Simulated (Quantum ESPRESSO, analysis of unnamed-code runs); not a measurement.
# MgF2 (P4_2/mnm), nudged elastic band: V_F hop (2.8 Å) (q = +1) (Quantum ESPRESSO)

Aim: the barrier of one jump in MgF2 (P4_2/mnm) at charge +1: V_F hop (2.8 Å). The model is a cell of 72 host atoms with 1 F taken out; F is the atom that moves.

Calculated with Quantum ESPRESSO 7.5; Quantum ESPRESSO plane-wave DFT, PBEsol, GBRV 1.5 PBEsol potentials; nudged elastic band between two relaxed defect structures at fixed charge in a uniform background.

## 1. The starting structure

The cell holds 71 atoms: 24 Mg and 47 F. Its edges and angles: a = 9.195 Å, b = 9.195 Å, c = 9.131 Å, α = 90.0°, β = 90.0°, γ = 90.0°. It derives from MgF2 (space group P4_2/mnm). Nearest the centre at fractional (0.526, 0.625, 0.583): Mg67 at 1.37 Å, F70 at 1.37 Å, F47 at 2.30 Å, Mg60 at 2.46 Å, F64 at 2.55 Å, F33 at 2.55 Å, Mg61 at 2.56 Å, F32 at 2.72 Å. The cell carries charge +1.

The cell's shortest repeat is 9.1 Å.

## 2. Relaxation of the start point, charge +1

A barrier is counted from a minimum, so both ends are relaxed first. Small random displacements break the symmetry of the ideal sites, so that the defect can distort if it gains by it. The charge of +1 is set by the electron count, and a uniform background keeps the cell neutral.

Input file pw.in:

```
&CONTROL
  calculation = 'relax'
  prefix = 'pwscf'
  outdir = './tmp'
  pseudo_dir = './pseudo'
  tprnfor = .true.
  disk_io = 'low'
  nstep = 70
  forc_conv_thr = 0.0012
  etot_conv_thr = 0.0001
/
&SYSTEM
  ibrav = 0
  nat = 71
  ntyp = 2
  ecutwfc = 36
  ecutrho = 288
  nbnd = 288
  occupations = 'fixed'
  tot_charge = 1
  nosym = .true.
/
&ELECTRONS
  conv_thr = 7d-08
  electron_maxstep = 100
  mixing_beta = 0.5
/
&IONS
  ion_dynamics = 'bfgs'
/
ATOMIC_SPECIES
Mg    24.3050 mg_pbesol_v1.4.uspp.F.UPF
F     18.9984 f_pbesol_v1.4.uspp.F.UPF
CELL_PARAMETERS angstrom
   9.1949209707    0.0000000000    0.0000000000
   0.0000000000    9.1949209707    0.0000000000
   0.0000000000    0.0000000000    9.1306547926
ATOMIC_POSITIONS crystal
Mg     0.2500000000    0.2500000000    0.1666666667
Mg     0.0000000000    0.0000000000    0.0000000000
F      0.3485439529    0.3485439529    0.0000000000
F      0.4014560471    0.0985439529    0.1666666667
F      0.1514560471    0.1514560471    0.0000000000
F      0.0985439529    0.4014560471    0.1666666667
Mg     0.2500000000    0.2500000000    0.5000000000
Mg     0.0000000000    0.0000000000    0.3333333333
F      0.3487462135    0.3483027503    0.3300630260
F      0.4014560471    0.0985439529    0.5000000000
F      0.1514560471    0.1514560471    0.3333333333
F      0.0985439529    0.4014560471    0.5000000000
Mg     0.2500000000    0.2500000000    0.8333333333
Mg     0.0000000000    0.0000000000    0.6666666667
F      0.3463611479    0.3486796196    0.6691048601
F      0.4014560471    0.0985439529    0.8333333333
F      0.1514560471    0.1514560471    0.6666666667
F      0.0985439529    0.4014560471    0.8333333333
Mg     0.2500000000    0.7500000000    0.1666666667
Mg     0.0000000000    0.5000000000    0.0000000000
F      0.3485439529    0.8485439529    0.0000000000
F      0.3985556539    0.5971286816    0.1661839735
F      0.1514560471    0.6514560471    0.0000000000
F      0.0985439529    0.9014560471    0.1666666667
Mg     0.2488749135    0.7497636802    0.5030749082
Mg     0.0000000000    0.5000000000    0.3333333333
F      0.3480344528    0.8516464817    0.3324555645
F      0.1514560471    0.6514560471    0.3333333333
F      0.0985439529    0.9014560471    0.5000000000
Mg     0.2489722928    0.7527017328    0.8348570856
Mg     0.0000000000    0.5000000000    0.6666666667
F      0.3513973142    0.8485293093    0.6682599325
F      0.3995000754    0.5990692453    0.8307573487
F      0.1484995922    0.6510137735    0.6653502593
F      0.0985439529    0.9014560471    0.8333333333
Mg     0.7500000000    0.2500000000    0.1666666667
Mg     0.5000000000    0.0000000000    0.0000000000
F      0.8485439529    0.3485439529    0.0000000000
F      0.9014560471    0.0985439529    0.1666666667
F      0.6514560471    0.1514560471    0.0000000000
F      0.5985439529    0.4014560471    0.1666666667
Mg     0.7500000000    0.2500000000    0.5000000000
Mg     0.5000000000    0.0000000000    0.3333333333
F      0.8485439529    0.3485439529    0.3333333333
F      0.9014560471    0.0985439529    0.5000000000
F      0.6514560471    0.1514560471    0.3333333333
F      0.5981909583    0.3993028598    0.5024428105
Mg     0.7500000000    0.2500000000    0.8333333333
Mg     0.4989241310   -0.0021956938    0.6688420692
F      0.8480300254    0.3517655867    0.6667114209
F      0.9014560471    0.0985439529    0.8333333333
F      0.6514560471    0.1514560471    0.6666666667
F      0.5965878869    0.4003112097    0.8356968022
Mg     0.7500000000    0.7500000000    0.1666666667
Mg     0.5022571050    0.4976679099   -0.0003367994
F      0.8485439529    0.8485439529    0.0000000000
F      0.9014560471    0.5985439529    0.1666666667
F      0.6535175090    0.6490115008   -0.0006523160
F      0.5985439529    0.9014560471    0.1666666667
Mg     0.7471765056    0.7516240391    0.4998105349
Mg     0.4984385144    0.4982020121    0.3355792828
F      0.8485439529    0.8485439529    0.3333333333
F      0.9041746376    0.6001164286    0.5008903077
F      0.6504165688    0.6489070772    0.3350970192
F      0.6013671329    0.9010450105    0.5015940896
Mg     0.7517386176    0.7518492862    0.8353977303
Mg     0.4992619496    0.5024540893    0.6646331101
F      0.8506694156    0.8497622494    0.6688366378
F      0.9014560471    0.5985439529    0.8333333333
F      0.6488728807    0.6527056449    0.6651030704
F      0.5985220262    0.9029402806    0.8304074418
K_POINTS gamma
```

Launch:

```bash
OMP_NUM_THREADS=1 mpirun -n 4 pw.x -in pw.in > pw.out
```

The program printed:

```text
[shortened: banners, details of potentials and solvers, and blank lines are left out]
     gamma-point specific algorithms are used
     one sub-group per band group will be used
     scalapack distributed-memory algorithm (size of sub-group:  2*  2 procs)
     bravais-lattice index     =            0
     lattice parameter (alat)  =      17.3759  a.u.
     unit-cell volume          =    5209.4818 (a.u.)^3
     number of atoms/cell      =           71
     number of atomic types    =            2
     number of electrons       =       568.00
     number of Kohn-Sham states=          288
     kinetic-energy cutoff     =      36.0000  Ry
     charge density cutoff     =     288.0000  Ry
     scf convergence threshold =      7.0E-08
     mixing beta               =       0.5000
     number of iterations used =            8  plain     mixing
     energy convergence thresh.=      1.0E-04
     force convergence thresh. =      1.2E-03
     Exchange-correlation= SLA  PW   PSX  PSC
                           (   1   4  10   8   0   0   0)
     nstep                     =           70
     crystal axes: (cart. coord. in units of alat)
               a(1) = (   1.000000   0.000000   0.000000 )
               a(2) = (   0.000000   1.000000   0.000000 )
               a(3) = (   0.000000   0.000000   0.993011 )
     PseudoPot. # 1 for Mg read from file:
     mg_pbesol_v1.4.uspp.F.UPF
     Pseudo is Ultrasoft, Zval = 10.0
[...]
PseudoPot. # 2 for F  read from file:
     f_pbesol_v1.4.uspp.F.UPF
     Pseudo is Ultrasoft, Zval =  7.0
     atomic species   valence    mass     pseudopotential
     Mg               10.00    24.30500     Mg( 1.00)
     F                 7.00    18.99840     F ( 1.00)
     No symmetry found
     site n.     atom                  positions (alat units)
         1        Mg     tau(   1) = (   0.2500000   0.2500000   0.1655018  )
         2        Mg     tau(   2) = (   0.0000000   0.0000000   0.0000000  )
         3        F      tau(   3) = (   0.3485440   0.3485440   0.0000000  )
         4        F      tau(   4) = (   0.4014560   0.0985440   0.1655018  )
         5        F      tau(   5) = (   0.1514560   0.1514560   0.0000000  )
         6        F      tau(   6) = (   0.0985440   0.4014560   0.1655018  )
         7        Mg     tau(   7) = (   0.2500000   0.2500000   0.4965053  )
         8        Mg     tau(   8) = (   0.0000000   0.0000000   0.3310036  )
[...]
number of k points=     1
                       cart. coord. in units 2pi/alat
        k(    1) = (   0.0000000   0.0000000   0.0000000), wk =   2.0000000
     Dense  grid:   214989 G-vectors     FFT dimensions: (  96,  96,  96)
     Smooth grid:    75957 G-vectors     FFT dimensions: (  72,  72,  72)
     starting charge     561.7945, renormalised to     568.0000
     Self-consistent Calculation
     iteration #  1     ecut=    36.00 Ry     beta= 0.50
     total energy              =   -5292.77283824 Ry
     estimated scf accuracy    <       5.00433825 Ry
     iteration #  2     ecut=    36.00 Ry     beta= 0.50
     total energy              =   -5294.00230541 Ry
     estimated scf accuracy    <       0.64383365 Ry
     iteration #  3     ecut=    36.00 Ry     beta= 0.50
     total energy              =   -5294.07575329 Ry
     estimated scf accuracy    <       0.06531000 Ry
[...]
estimated scf accuracy    <       0.00006042 Ry
     iteration #  7     ecut=    36.00 Ry     beta= 0.50
     total energy              =   -5294.08055296 Ry
     estimated scf accuracy    <       0.00001557 Ry
     iteration #  8     ecut=    36.00 Ry     beta= 0.50
     total energy              =   -5294.08055461 Ry
     estimated scf accuracy    <       0.00000067 Ry
     iteration #  9     ecut=    36.00 Ry     beta= 0.50
     End of self-consistent calculation
          k = 0.0000 0.0000 0.0000 (  9503 PWs)   bands (ev):
   -69.7732 -69.7540 -69.7498 -68.2710 -68.2547 -68.2419 -68.1884 -68.0947
   -68.0778 -68.0505 -68.0456 -68.0451 -68.0443 -68.0051 -67.9615 -67.9051
   -67.8861 -67.8744 -67.8089 -67.7840 -67.7808 -67.7705 -67.7676 -67.7125
   -36.8182 -36.7982 -36.7755 -36.7191 -36.6998 -36.6940 -36.6927 -36.6903
   -36.6792 -35.2653 -35.2583 -35.2540 -35.2401 -35.2392 -35.2341 -35.2335
   -35.2239 -35.2124 -35.1823 -35.1747 -35.1585 -35.0845 -35.0801 -35.0738
   -35.0734 -35.0673 -35.0505 -35.0447 -35.0371 -35.0352 -35.0336 -35.0326
   -35.0316 -35.0295 -35.0282 -35.0268 -35.0260 -35.0209 -35.0169 -35.0007
[...]
highest occupied, lowest unoccupied level (ev):     2.4332    6.2057
!    total energy              =   -5294.08055481 Ry
     estimated scf accuracy    <       0.00000004 Ry
     The total energy is the sum of the following terms:
     one-electron contribution =   -3376.61268313 Ry
     hartree contribution      =    1873.89393152 Ry
     xc contribution           =    -837.53350695 Ry
     ewald contribution        =   -2953.82829625 Ry
     convergence has been achieved in   9 iterations
     Forces acting on atoms (cartesian axes, Ry/au):
     atom    1 type  1   force =    -0.01085086   -0.01059267   -0.01672300
     atom    2 type  1   force =    -0.00253662    0.00575204    0.00116994
     atom    3 type  2   force =     0.00174918    0.00343838    0.00021524
     atom    4 type  2   force =     0.00023496   -0.00042521    0.00364594
     atom    5 type  2   force =     0.00203555    0.00040792   -0.00015680
     atom    6 type  2   force =     0.00283592    0.00286836    0.00496533
     atom    7 type  1   force =    -0.01580281   -0.02408432    0.00001569
     atom    8 type  1   force =    -0.00453635    0.00540866   -0.00441045
[...]
Total force =     0.250754     Total SCF correction =     0.000497
     BFGS Geometry Optimization
     Energy error            =      6.3E-02 Ry
     Gradient error          =      9.2E-02 Ry/Bohr
     number of scf cycles    =   1
     number of bfgs steps    =   0
     energy             new  =   -5294.0805548064 Ry
     new trust radius        =       0.1119691250 bohr
     new conv_thr            =       0.0000000700 Ry
ATOMIC_POSITIONS (crystal)
Mg               0.2493755221        0.2493903811        0.1656974669
Mg              -0.0001459850        0.0003310359        0.0000678053
F                0.3486446199        0.3487418353        0.0000124746
F                0.4014695693        0.0985194815        0.1668779711
F                0.1515731953        0.1514795232       -0.0000090873
F                0.0987071629        0.4016211242        0.1669544381
Mg               0.2490905320        0.2486139226        0.5000009094
Mg              -0.0002610717        0.0003112742        0.3330777206
[...]
Self-consistent Calculation
     iteration #  1     ecut=    36.00 Ry     beta= 0.50
     total energy              =   -5294.13005002 Ry
     estimated scf accuracy    <       0.00608643 Ry
[...]
iteration #  3     ecut=    36.00 Ry     beta= 0.50
     total energy              =   -5294.18978523 Ry
     estimated scf accuracy    <       0.00000022 Ry
     iteration #  4     ecut=    36.00 Ry     beta= 0.50
     total energy              =   -5294.18978527 Ry
     estimated scf accuracy    <       0.00000003 Ry
     iteration #  5     ecut=    36.00 Ry     beta= 0.50
     total energy              =   -5294.18978527 Ry
     estimated scf accuracy    <          1.6E-09 Ry
     iteration #  6     ecut=    36.00 Ry     beta= 0.50
[...]
k = 0.0000 0.0000 0.0000 (  9503 PWs)   bands (ev):
   -68.7268 -68.7248 -68.6451 -68.2367 -68.2349 -68.2235 -68.1667 -68.1081
   -68.1076 -68.0949 -68.0942 -68.0937 -68.0915 -68.0891 -68.0886 -68.0871
   -68.0853 -68.0679 -68.0644 -68.0634 -68.0105 -68.0074 -68.0068 -68.0063
   -35.7653 -35.7614 -35.7060 -35.6966 -35.6763 -35.6744 -35.6743 -35.6172
   -35.6078 -35.2328 -35.2260 -35.2205 -35.2108 -35.2078 -35.2075 -35.2073
   -35.2051 -35.2044 -35.1769 -35.1501 -35.1346 -35.1090 -35.1082 -35.0972
   -35.0960 -35.0958 -35.0952 -35.0911 -35.0871 -35.0854 -35.0826 -35.0816
   -35.0795 -35.0778 -35.0767 -35.0751 -35.0723 -35.0714 -35.0711 -35.0704
[...]
highest occupied, lowest unoccupied level (ev):     2.2336    8.6283
!    total energy              =   -5294.18978527 Ry
     estimated scf accuracy    <          1.2E-10 Ry
[...]
convergence has been achieved in   6 iterations
     Forces acting on atoms (cartesian axes, Ry/au):
     atom    1 type  1   force =     0.00069531    0.00024032    0.00009784
     atom    2 type  1   force =    -0.00008271    0.00007161    0.00004150
     atom    3 type  2   force =    -0.00074417   -0.00037107   -0.00008424
     atom    4 type  2   force =    -0.00013492   -0.00033252   -0.00005882
     atom    5 type  2   force =     0.00052865   -0.00025054    0.00006976
     atom    6 type  2   force =    -0.00004501   -0.00000288    0.00015878
     atom    7 type  1   force =    -0.00088517    0.00029026    0.00003141
     atom    8 type  1   force =     0.00017456   -0.00023987    0.00024900
[...]
Total force =     0.005852     Total SCF correction =     0.000032
[...]
number of scf cycles    =  16
     number of bfgs steps    =  15
     energy             old  =   -5294.1897011891 Ry
     energy             new  =   -5294.1897852743 Ry
     CASE: energy            _new < energy            _old
     new trust radius        =       0.0045252097 bohr
[...]
ATOMIC_POSITIONS (crystal)
Mg               0.2486546802        0.2504588984        0.1665517362
Mg               0.0044877983       -0.0046288412        0.0001267452
F                0.3478462555        0.3497431339        0.0001351792
F                0.4000557003        0.0984240782        0.1685054866
F                0.1523012249        0.1500284717        0.0000511756
F                0.0988537711        0.4029111664        0.1676020566
Mg               0.2485692838        0.2493003649        0.5001007011
Mg              -0.0054572260        0.0053154405        0.3319194811
[...]
Self-consistent Calculation
     iteration #  1     ecut=    36.00 Ry     beta= 0.50
     total energy              =   -5294.18983147 Ry
     estimated scf accuracy    <       0.00001910 Ry
     iteration #  2     ecut=    36.00 Ry     beta= 0.50
     total energy              =   -5294.18983225 Ry
     estimated scf accuracy    <       0.00000212 Ry
     iteration #  3     ecut=    36.00 Ry     beta= 0.50
     total energy              =   -5294.18983250 Ry
     estimated scf accuracy    <       0.00000012 Ry
     iteration #  4     ecut=    36.00 Ry     beta= 0.50
     total energy              =   -5294.18983252 Ry
     estimated scf accuracy    <       0.00000002 Ry
     iteration #  5     ecut=    36.00 Ry     beta= 0.50
     total energy              =   -5294.18983252 Ry
     estimated scf accuracy    <          9.5E-10 Ry
     iteration #  6     ecut=    36.00 Ry     beta= 0.50
     End of self-consistent calculation
          k = 0.0000 0.0000 0.0000 (  9503 PWs)   bands (ev):
   -68.7279 -68.7254 -68.6466 -68.2375 -68.2363 -68.2247 -68.1676 -68.1024
   -68.1023 -68.0947 -68.0935 -68.0934 -68.0920 -68.0857 -68.0852 -68.0842
   -68.0833 -68.0702 -68.0648 -68.0635 -68.0171 -68.0139 -68.0064 -68.0061
   -35.7663 -35.7620 -35.7069 -35.6974 -35.6774 -35.6760 -35.6749 -35.6187
   -35.6090 -35.2338 -35.2270 -35.2217 -35.2119 -35.2089 -35.2087 -35.2085
   -35.2063 -35.2056 -35.1778 -35.1511 -35.1354 -35.1045 -35.1039 -35.0968
   -35.0955 -35.0912 -35.0907 -35.0876 -35.0841 -35.0820 -35.0810 -35.0805
   -35.0793 -35.0781 -35.0722 -35.0721 -35.0717 -35.0716 -35.0696 -35.0687
[...]
highest occupied, lowest unoccupied level (ev):     2.2333    8.6284
!    total energy              =   -5294.18983252 Ry
     estimated scf accuracy    <          6.2E-11 Ry
     The total energy is the sum of the following terms:
     one-electron contribution =   -3389.84014562 Ry
     hartree contribution      =    1880.07020519 Ry
     xc contribution           =    -837.70487753 Ry
     ewald contribution        =   -2946.71501456 Ry
     convergence has been achieved in   6 iterations
     Forces acting on atoms (cartesian axes, Ry/au):
     atom    1 type  1   force =     0.00056998    0.00006080   -0.00010900
     atom    2 type  1   force =     0.00003556   -0.00007809    0.00008187
     atom    3 type  2   force =    -0.00053691   -0.00018046   -0.00001712
     atom    4 type  2   force =    -0.00004544   -0.00024738    0.00005762
     atom    5 type  2   force =     0.00047034    0.00007781    0.00006016
     atom    6 type  2   force =    -0.00005922   -0.00008087    0.00011265
     atom    7 type  1   force =    -0.00096848   -0.00012267   -0.00000021
     atom    8 type  1   force =     0.00027120   -0.00030573    0.00044563
[...]
Total force =     0.004258     Total SCF correction =     0.000019
     Energy error            =      4.7E-05 Ry
     Gradient error          =      1.1E-03 Ry/Bohr
     bfgs converged in  17 scf cycles and  16 bfgs steps
     (criteria: energy <  1.0E-04 Ry, force <  1.2E-03 Ry/Bohr)
     End of BFGS Geometry Optimization
     Final energy             =   -5294.1898325189 Ry
Begin final coordinates
ATOMIC_POSITIONS (crystal)
Mg               0.2486546802        0.2504588984        0.1665517362
Mg               0.0044877983       -0.0046288412        0.0001267452
F                0.3478462555        0.3497431339        0.0001351792
F                0.4000557003        0.0984240782        0.1685054866
F                0.1523012249        0.1500284717        0.0000511756
F                0.0988537711        0.4029111664        0.1676020566
Mg               0.2485692838        0.2493003649        0.5001007011
Mg              -0.0054572260        0.0053154405        0.3319194811
[...]
End final coordinates
   JOB DONE.
```

Elapsed: 7.3 min, on 4 MPI ranks of Arm Neoverse V1, shared host; peak memory 1.4 GiB.

Step by step:

| step | energy less that of the first step (eV) |
| --- | --- |
| 0 | 0.0000 |
| 1 | -0.6904 |
| 2 | -1.0921 |
| 3 | -1.2611 |
| 4 | -1.3357 |
| 5 | -1.3936 |
| 6 | -1.4273 |
| 7 | -1.4407 |
| 8 | -1.4557 |
| 9 | -1.4671 |
| 10 | -1.4731 |
| 11 | -1.4783 |
| 12 | -1.4813 |
| 13 | -1.4835 |
| 14 | -1.4850 |
| 15 | -1.4862 |
| 16 | -1.4868 |

The atoms that moved most (Å):

| atom | dx | dy | dz | length |
| --- | --- | --- | --- | --- |
| Mg67 | 0.132 | -0.149 | 0.168 | 0.261 |
| Mg61 | 0.141 | -0.112 | -0.167 | 0.245 |
| Mg25 | -0.155 | 0.169 | -0.026 | 0.231 |
| F47 | -0.091 | 0.112 | -0.020 | 0.146 |
| F27 | 0.048 | -0.107 | 0.075 | 0.139 |
| F29 | -0.090 | 0.089 | 0.001 | 0.127 |
| F34 | 0.105 | -0.039 | -0.051 | 0.123 |
| F41 | 0.045 | -0.047 | -0.104 | 0.122 |

Neighbours of F70 at the end:

| atom | distance (Å) |
| --- | --- |
| Mg67 | 1.942 |
| Mg60 | 2.007 |
| Mg66 | 2.049 |
| F68 | 2.604 |
| F47 | 2.709 |
| F33 | 2.730 |
| F65 | 2.788 |
| F71 | 2.802 |
| F63 | 2.844 |

Numbers from this step:

- highest filled level: 2.233 eV
- lowest empty level: 8.628 eV
- r.m.s. move of the farther half of the atoms: 0.04193 Å
- largest move from the ideal geometry of this structure, a common shift of the far atoms taken out: 0.2344 Å

The relaxation gained 1.487 eV and ended with a largest force component of 0.029 eV/Å.

(Continued in part 2 of 3.)

[Logs are printed without paths, hosts, clocks, repeated set-up lines and the standing remarks that a program may print on its own settings, such as how far it seeks lower states.]

[Hosts, paths, dates, database ids (printed as entryN), source tags and the programs' standing remarks are cut or masked in the printed files.]
